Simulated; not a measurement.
# Y_Sn (0) in a 72-atom cell of SnO2 (P4_2/mnm), part 2 of 2

How does the lattice of SnO2 (P4_2/mnm) respond to Y_Sn at charge 0, and which states lie at the filling edge? The model is a cell of 72 host atoms with 1 Sn taken out and 1 Y put in.

Plane-wave PAW DFT, r2SCAN; relaxation and single points of a defect supercell.

So far: The starting structure; Relaxation, r2SCAN.

**3. Single point on the relaxed structure**

Level of this step: plane-wave PAW DFT, r2SCAN; single point of a neutral defect supercell on the structure relaxed with r2SCAN; PAW set soft_1.

Defect states can disperse in a cell of this size, so the energy is taken again at a 2×2×2 shifted mesh, on the relaxed structure. This run also reports how far each state near the gap is spread, and the spin density at the nuclei.

The sampling is now a 2×2×2 shifted mesh.

File q0_M1.point/input.yaml:

```yaml
crystal:
  checkpoint: "../q0_M1.relax.run"
  host: checkpoint
basis:
  ecutwfc: 500
  xc_grid: 2
hamiltonian:
  xc: r2scan
  pseudopotentials: { kind: paw, paw: { folder: soft_1 } }
kpoints:
  mp_grid: { grid: [2, 2, 2], shift: [0.5, 0.5, 0.5] }
magnetization:
  spin_polarized: true
  initial_magnetization: 1
  spin_locking: { lock_magnetization: hard }
scf:
  occupations: { method: fermi_dirac, width: 0.01 }
  max_iter: 80
output:
  forces: true
  eigenvalues: true
  charged_corrections:
    epsilon: [4.6, 4.6, 4.91]
    static_epsilon: [13.48, 13.48, 10.42]
    defect_position: [0.5, 0.5, 0.666667]
  eigenstates: { localisation: true }
  populations: true
  efg: {}
  band_densities: [{ bands: [v1, v1] }, { bands: [c1, c1] }]
  write_density: true
  write_potential: true
  volumetric_format: npy
  elf: true
checkpoint:
  read: "../q0_M1.relax.run"
  write: "../q0_M1.point.run"
  compress: false
  write_wavefunctions: false
  write_every: 100000
```

Run with:

```sh
$ dft run input.yaml --threads 4 --pin off --max-ram 15073MiB --backend cpu --events-out ev --progress --plain --runs-dir out
```

Numbers of over 12 decimals in the logs are rounded to 6 here.

Output:

```text
[...]
crystal.checkpoint: the structure is that of <dir>, a `relax` run, at its step 5: its result, under r2scan at a charge of 0 e; 72 atoms read, 0 with a starting moment; crystal.structure_sha256 for this input is
Y, Sn: output.efg is read without spin–orbit coupling, which moves field gradients at and beside such atoms by some per cent and up to a factor of two; PAW files take it under magnetization.noncollinear and magnetization.spin_orbit
[...]
Crystal: 72 atoms, lattice volume = 869.415 Å³
Basis set: ecut = 500 eV, 22119 PW (Γ), exchange–correlation on 144×144×144 points (8 copies of the dense FFT grid, shifted against one another)
Bands: 383, of which v1, the nominal top of the filled ones, is band 311 counted from 1 (310 counted from 0)
Symmetry: 1 space group operations
[...]
k-points: 4 of 8 (time reversal used)
[...]
Stability of the state it starts from, as read at its close in the collinear treatment: not read, because the mixer in use, unlike msr1, does not test its closes by its own steps (another_mixer); its run was given moments
Starting moments: Σ|m| = 1 μB on 72 of 72 sites; this step starts from the density that it was given
[...]
SCF iter   8: F=-170054.095324 eV  HF=-170054.095324 eV  |F-HF|=1.05e-8  |Δ(HF+E_count)|=   7.30e-8  Δρ=7.65e-7 (↑7.65e-7 ↓7.15e-7)  dr2=9.90e-9  dr2_τ=3.07e-10  dr2_m=4.67e-10  M=1.000 μB ∫|m|=1.191 μB  ethr=1.61e-11  ⟨swp⟩=12.1  Hψ=18946  notcnv=0
SCF 1 converged in 8 iterations: F = -170054.095324 eV  dr2 = 9.90e-9
[...]
this state was not tested for a lower state beside it, because the mixer in use, unlike msr1, does not test its closes by its own steps (another_mixer; see scf.mixing.algorithm and scf.lower_state_search)
SCF converged after 8 iterations
Magnetization: 1.0000 μB (311.0000 up, 310.0000 down)
Absolute magnetization: 1.1910 μB (∫|ρ↑−ρ↓|, with the PAW one-centre terms)
[...]
Per-site moments (μB) at R_I (Å): [(-0.00062119, 0.847467), (-0.000452373, 0.845139), (0.018637, 0.848042), [... 69 left out ...]
Free energy (F): -170054.095324 eV
[...]
Internal energy: -170054.095324 eV  (E = F + TS)
E sigma→0 (E₀):  -170054.095324 eV
Entropy (-TS):   -0.000001 eV (-0.000 meV/atom)
Fermi energy:    8.771334 (↑ 10.331067, ↓ 8.694043) eV
[...]
--- Forces (eV/Å), atoms counted from 1 ---
  atom   1  Sn     0.00112740    -0.00446299    -0.00769197
  atom   2  Sn     0.01732535     0.00782289     0.00033257
  [... 15 atoms left out ...]
  atom  18  O     -0.00994919    -0.01152329     0.00765252
  [... 9 atoms left out ...]
  atom  28  O      0.01484544    -0.00008583     0.00360551
  [... 5 atoms left out ...]
  atom  34  O      0.00383761    -0.00987567     0.00226159
  [... 10 atoms left out ...]
  atom  45  O      0.00521245     0.00632842     0.00011902
  [... 5 atoms left out ...]
  atom  51  O     -0.00378112    -0.00442570    -0.00307315
  [... 2 atoms left out ...]
  atom  54  O     -0.00498906    -0.00183835    -0.00159262
  [... 1 atom left out ...]
  atom  56  Sn    -0.00693384    -0.00221965    -0.01498713
  [... 5 atoms left out ...]
  atom  62  Sn    -0.00049380     0.00148062     0.01161424
  [... 5 atoms left out ...]
  atom  68  Y      0.00160515    -0.00757087    -0.00322089
  [... 2 atoms left out ...]
  atom  71  O      0.01323373     0.01266701    -0.00249596
  [... 1 atom left out ...]
  max |Σ_I F_I| component: 1.38e-3 eV/Å
--- PAW observables at the nuclei: V_zz in 10²¹ V/m², potentials from the cell's mean, atoms counted from 1 ---
  [... 34 lines on atoms farther from the defect left out ...]
  atom  18  O  V_zz =    +7.527711   η = 0.6024   by run symmetry: allowed
            electrostatic potential = -627.441013 V   contact ρ = 2155.614819 e/Å³   contact ρ_s (e/Å³): all electrons +0.030457, valence +0.092002
  [... 18 lines on atoms farther from the defect left out ...]
  atom  28  O  V_zz =    +8.784505   η = 0.1747   by run symmetry: allowed
[...]
atom  34  O  V_zz =    +8.777213   η = 0.1745   by run symmetry: allowed
[...]
atom  45  O  V_zz =    +8.766154   η = 0.1794   by run symmetry: allowed
[...]
atom  51  O  V_zz =    +8.772427   η = 0.1803   by run symmetry: allowed
[...]
atom  54  O  V_zz =    -9.532430   η = 0.1314   by run symmetry: allowed
[...]
atom  56  Sn V_zz =    +4.390510   η = 0.8066   by run symmetry: allowed
[...]
atom  62  Sn V_zz =    +4.376974   η = 0.8093   by run symmetry: allowed
[...]
atom  68  Y  V_zz =    +9.172876   η = 0.1564   by run symmetry: allowed
[...]
atom  71  O  V_zz =    +7.534628   η = 0.6043   by run symmetry: allowed
[...]
--- Band table (eV; the first three rows and the last of 8) ---
[...]
[... further k-points left out ...]
--- Löwdin populations: 72 sites ---
  site symbol       q [e]    m [muB]
     0     Sn     12.1403    -0.0034
     1     Sn     12.1369    -0.0025
  [... 15 atoms left out ...]
    17      O      6.8194     0.0391
  [... 9 atoms left out ...]
    27      O      6.8263     0.0546
  [... 5 atoms left out ...]
    33      O      6.8261     0.0548
  [... 10 atoms left out ...]
    44      O      6.8261     0.0550
  [... 5 atoms left out ...]
    50      O      6.8263     0.0546
  [... 2 atoms left out ...]
    53      O      6.8551     0.0190
  [... 1 atom left out ...]
    55     Sn     12.1295    -0.0053
  [... 5 atoms left out ...]
    61     Sn     12.1295    -0.0053
  [... 5 atoms left out ...]
    67      Y      9.7580    -0.0110
  [... 2 atoms left out ...]
    70      O      6.8195     0.0387
  [... 1 atom left out ...]
  spilling = 0.004991 (of n_electrons = 621.000000)
--- Band densities, each state counted as filled ---
  window                                       electrons  max residual (eV)  cut levels
  bands: [v1, v1]                    1.000000 + 1.000000             5.4e-5           0
  bands: [c1, c1]                    1.000000 + 1.000000             1.8e-4           0
```

Run time: 7.7 min. Hardware: 4 threads of Arm Neoverse V1, shared host; peak memory 8 GiB; 30 min of CPU time.

Under r2SCAN at a 2×2×2 shifted mesh the largest force component on this structure is 0.02 eV/Å.

States next to the filling edge at the first k-point, on the run's own zero (eigenstates.tsv). The participation number counts the atoms that a state is spread over, of 72; bands count from 0.

| spin | band | energy (eV) | occupation | participation | largest share on | share |
| --- | --- | --- | --- | --- | --- | --- |
| down | 304 | 8.346 | 1.00 | 34.6 | O40 | 0.06 |
| down | 305 | 8.409 | 1.00 | 29.9 | O34 | 0.06 |
| down | 306 | 8.414 | 1.00 | 35.2 | O51 | 0.06 |
| down | 307 | 8.480 | 1.00 | 26.3 | O18 | 0.10 |
| down | 308 | 8.504 | 1.00 | 27.4 | O45 | 0.07 |
| down | 309 | 8.563 | 1.00 | 17.7 | O45 | 0.11 |
| down | 310 | 8.828 | 0.00 | 41.0 | O45 | 0.05 |
| down | 311 | 11.960 | 0.00 | 68.2 | Sn55 | 0.02 |
| down | 312 | 13.376 | 0.00 | 46.5 | Sn50 | 0.04 |
| down | 313 | 13.570 | 0.00 | 50.1 | Sn61 | 0.04 |
| down | 314 | 13.674 | 0.00 | 59.9 | Sn67 | 0.04 |
| up | 305 | 8.318 | 1.00 | 32.2 | O34 | 0.05 |
| up | 306 | 8.334 | 1.00 | 29.8 | O51 | 0.07 |
| up | 307 | 8.381 | 1.00 | 27.4 | O18 | 0.09 |
| up | 308 | 8.399 | 1.00 | 32.9 | O45 | 0.05 |
| up | 309 | 8.427 | 1.00 | 26.0 | O45 | 0.08 |
| up | 310 | 8.719 | 1.00 | 46.3 | O34 | 0.04 |
| up | 311 | 11.942 | 0.00 | 68.1 | Sn1 | 0.02 |
| up | 312 | 13.357 | 0.00 | 46.5 | Sn50 | 0.04 |
| up | 313 | 13.552 | 0.00 | 50.0 | Sn61 | 0.04 |
| up | 314 | 13.660 | 0.00 | 60.0 | Sn67 | 0.04 |
| up | 315 | 14.096 | 0.00 | 57.3 | Sn25 | 0.03 |

Under r2SCAN at the first k-point of a 2×2×2 shifted mesh, the highest filled state is spin up, spread over 46 of 72 atoms, and the lowest empty one, 0.11 eV above it, is spin down, spread over 41 of 72 atoms.

Valence electrons by atom (Löwdin), nearest atoms first, with the excess over far atoms of the same element, which can also hold differences between inequivalent host sites (the log counts sites from 0):

```
atom  distance from the centre (Å)  electrons  excess
 Y68                          0.01      9.758       -
 O71                          2.17      6.819  -0.039
 O18                          2.18      6.819  -0.039
 O51                          2.21      6.826  -0.032
 O34                          2.21      6.826  -0.032
 O45                          2.22      6.826  -0.032
 O28                          2.22      6.826  -0.032
Sn56                          3.22     12.130  -0.009
```

The largest moments in the atoms' spheres: O45 0.05, O34 0.05, O51 0.05, O28 0.05, O18 0.03, O71 0.03 μB.

Isotropic hyperfine couplings from the contact spin densities (Fermi contact term with core polarisation, no dipolar part), the largest:

| atom | isotope | distance from the centre (Å) | contact spin density (e/Å³) | A (MHz) |
| --- | --- | --- | --- | --- |
| Sn62 | 119Sn | 3.23 | -0.247 | 61.4 |
| Sn56 | 119Sn | 3.22 | -0.247 | 61.3 |
| Sn31 | 119Sn | 3.74 | -0.204 | 50.8 |
| Sn43 | 119Sn | 3.74 | -0.204 | 50.7 |
| Sn25 | 119Sn | 3.75 | -0.204 | 50.6 |
| Sn49 | 119Sn | 3.74 | -0.204 | 50.6 |
| Sn1 | 119Sn | 5.86 | -0.189 | 46.8 |
| Sn55 | 119Sn | 5.85 | -0.187 | 46.5 |
| Sn13 | 119Sn | 3.76 | -0.179 | 44.6 |
| Sn7 | 119Sn | 3.76 | -0.179 | 44.5 |

Spin density in the ab plane at fractional z = 0.667, through the centre, with atoms of Sn and O and Y within 0.45 Å of it.

Ten even steps from '0' (-0.001 e/Å³) to '9' (0.070 e/Å³), each cell a mean:
```
000000000000000000000000000
000000000000000000000000000
000000002300000000000131000
000000002431000000000023200
000000000231000000000002100
000000000000000000000000000
000100000000000014100000000
001430000000000039520000000
000144100000000002951000000
000011000000000000210000000
000000000000000000000000000
000000000000000000000000000
000000000000000000000000000
000000000000000000000000000
000000015300000000000141000
000000027741000000000134200
000000000761000000000003100
000000000110000000000000000
000100000000000011000000000
001420000000000025100000000
000142000000000002510000000
000011000000000000100000000
000000000000000000000000000
000000000000000000000000000
```
Columns run along a (9.5 Å), rows up along b (9.5 Å). Atoms in or near the plane, at fractional coordinates: Sn at (0.00, 0.00), O at (0.15, 0.15), O at (0.34, 0.34), Sn at (0.00, 0.50), O at (0.15, 0.65), O at (0.35, 0.85), Sn at (0.50, 0.00), O at (0.65, 0.15), O at (0.84, 0.35), Y at (0.50, 0.50), O at (0.66, 0.66), O at (0.85, 0.85).

Valence density in the ab plane at fractional z = 0.667, through the centre, with atoms of Sn and O and Y within 0.45 Å of it. It is the smooth field of the valence electrons, not physical close to the nuclei.

Ten even steps from '_' (0 e/Å³) to '@' (11 e/Å³), each cell a mean:
```
##==____________________==##**::__________________::**
::..____________________..::..________________..____..
________________..--::..__________________..--==::____
________________--**==..__________________..++**--____
________________..--::______________________::::..____
______________________________________________________
________..________________________..::..______________
____..--++--____________________..++++::______________
____..--**--____________________..==++::______________
______..::..______________________....________________
==::____________________..::::..__________________..--
@@++..________________..::::::::__________________::%%
##==..________________..::::::..__________________::**
::..____________________......______________________..
________________::--..____________________..----..____
______________..==**--..__________________..++**::____
________________::==::____________________..::--..____
______________________________________________________
________..________________________....________________
____..--++::____________________::++==..______________
____..==**--____________________::++++..______________
______..::..____________________......________________
==::____________________::==--..__________________..--
@@++..________________..++@@%%--__________________::%%
```
Columns run along a (9.5 Å), rows up along b (9.5 Å). Atoms in or near the plane, at fractional coordinates: Sn at (0.00, 0.00), O at (0.15, 0.15), O at (0.34, 0.34), Sn at (0.00, 0.50), O at (0.15, 0.65), O at (0.35, 0.85), Sn at (0.50, 0.00), O at (0.65, 0.15), O at (0.84, 0.35), Y at (0.50, 0.50), O at (0.66, 0.66), O at (0.85, 0.85).

ELF in the ab plane at fractional z = 0.667, through the centre, with atoms of Sn and O and Y within 0.45 Å of it. It is the smooth field of the valence electrons, not physical close to the nuclei.

Values, 13 rows by 16 columns, each cell a mean:
```
0.08 0.16 0.06 0.03 0.32 0.52 0.32 0.10 0.08 0.16 0.06 0.03 0.35 0.56 0.36 0.10
0.11 0.07 0.03 0.14 0.74 0.66 0.75 0.35 0.11 0.07 0.03 0.12 0.73 0.65 0.74 0.38
0.03 0.07 0.14 0.11 0.52 0.70 0.80 0.42 0.03 0.09 0.21 0.13 0.44 0.71 0.79 0.41
0.13 0.65 0.74 0.54 0.15 0.27 0.28 0.07 0.14 0.67 0.74 0.65 0.21 0.20 0.22 0.05
0.21 0.75 0.57 0.78 0.38 0.03 0.02 0.08 0.16 0.68 0.64 0.76 0.43 0.03 0.04 0.07
0.11 0.33 0.65 0.63 0.19 0.02 0.24 0.74 0.74 0.40 0.55 0.60 0.16 0.03 0.12 0.14
0.01 0.15 0.10 0.05 0.09 0.12 0.43 0.78 0.68 0.70 0.05 0.04 0.10 0.20 0.17 0.04
0.14 0.13 0.05 0.11 0.64 0.76 0.46 0.49 0.63 0.26 0.02 0.12 0.66 0.76 0.60 0.20
0.06 0.04 0.03 0.22 0.75 0.56 0.81 0.35 0.03 0.02 0.03 0.16 0.71 0.58 0.78 0.43
0.05 0.33 0.43 0.19 0.39 0.68 0.62 0.20 0.06 0.39 0.51 0.25 0.26 0.59 0.58 0.19
0.26 0.79 0.65 0.69 0.19 0.08 0.05 0.03 0.25 0.79 0.63 0.72 0.25 0.05 0.04 0.03
0.19 0.63 0.70 0.78 0.27 0.03 0.08 0.14 0.18 0.59 0.72 0.78 0.28 0.03 0.08 0.14
0.03 0.18 0.35 0.28 0.05 0.05 0.15 0.07 0.03 0.17 0.30 0.25 0.04 0.05 0.15 0.07
```
Columns run along a (9.5 Å), rows up along b (9.5 Å). Atoms in or near the plane, at fractional coordinates: Sn at (0.00, 0.00), O at (0.15, 0.15), O at (0.34, 0.34), Sn at (0.00, 0.50), O at (0.15, 0.65), O at (0.35, 0.85), Sn at (0.50, 0.00), O at (0.65, 0.15), O at (0.84, 0.35), Y at (0.50, 0.50), O at (0.66, 0.66), O at (0.85, 0.85).

From the caveats of place-levels on the r2SCAN run of this state at a 2×2×2 shifted mesh, each cut to its opening words:

- charge 0 (1 μB): flagged: stability check not made

**4. Summary of results**

```yaml
charge: 0
total_moment: 1.00 μB, locked in the input
energy_gained_in_the_first_finished_relaxation_of_this_state_as_set_up: 3.12 eV, from the randomly displaced start
largest_displacement_from_the_ideal_sites: 0.15 Å
neighbours_of_y68: O 2.18, O 2.18, O 2.21, O 2.21, O 2.21, O 2.21 Å
move_of_y68_off_its_site: 0.00 Å
highest_filled_state_at_the_first_k_point: spin up, spread over 46 of 72 atoms
lowest_empty_state_at_the_first_k_point: 0.11 eV above it, spin down, spread over 41 of 72 atoms
largest_moment_in_an_atom_s_sphere: 0.05 μB on O45; 3 others come within a tenth of that
```

At charge 0 the cell relaxes by 3.12 eV from its start (a figure that depends in part on that start) in its first finished relaxation; after the last one (r2SCAN) atoms stand up to 0.15 Å from the ideal sites; at the first k-point the highest filled state is spread over 46 of 72 atoms and the lowest empty one lies 0.11 eV above it. place-levels (r2SCAN) holds charge 0 at 1 μB, and puts (+1/0) at 0.00 eV (with band filling) and (0/−1) at 0.04 eV above the valence top, with a gap of 1.80 eV. The energy fell by 3.118 eV from the randomly displaced start; against the sites as typed, O28 ends farthest off, by 0.15 Å, once the mean shift is taken out. Under r2SCAN the spin or a carrier reads as spread out; as far as it is, those hyperfine couplings shrink as the cell grows and aren't those of a centre alone. Keep in mind: r2SCAN makes the gap too small and tends to spread out bound carriers; spin–orbit coupling, which can matter with heavy atoms, is left out.

[Logs are printed without paths, hosts, clocks, repeated set-up lines and the standing remarks that a program may print on its own settings, such as how far it seeks lower states.]

[Hosts, paths, dates, database ids (printed as entryN), source tags and the programs' standing remarks are cut or masked in the printed files.]

[A defect's name tells the site on which it was built; relaxed atoms can leave that site.]

[For some hosts the program warned that the k-mesh of the response run may be too coarse for force constants and the static dielectric constant; such warnings are not shown here.]
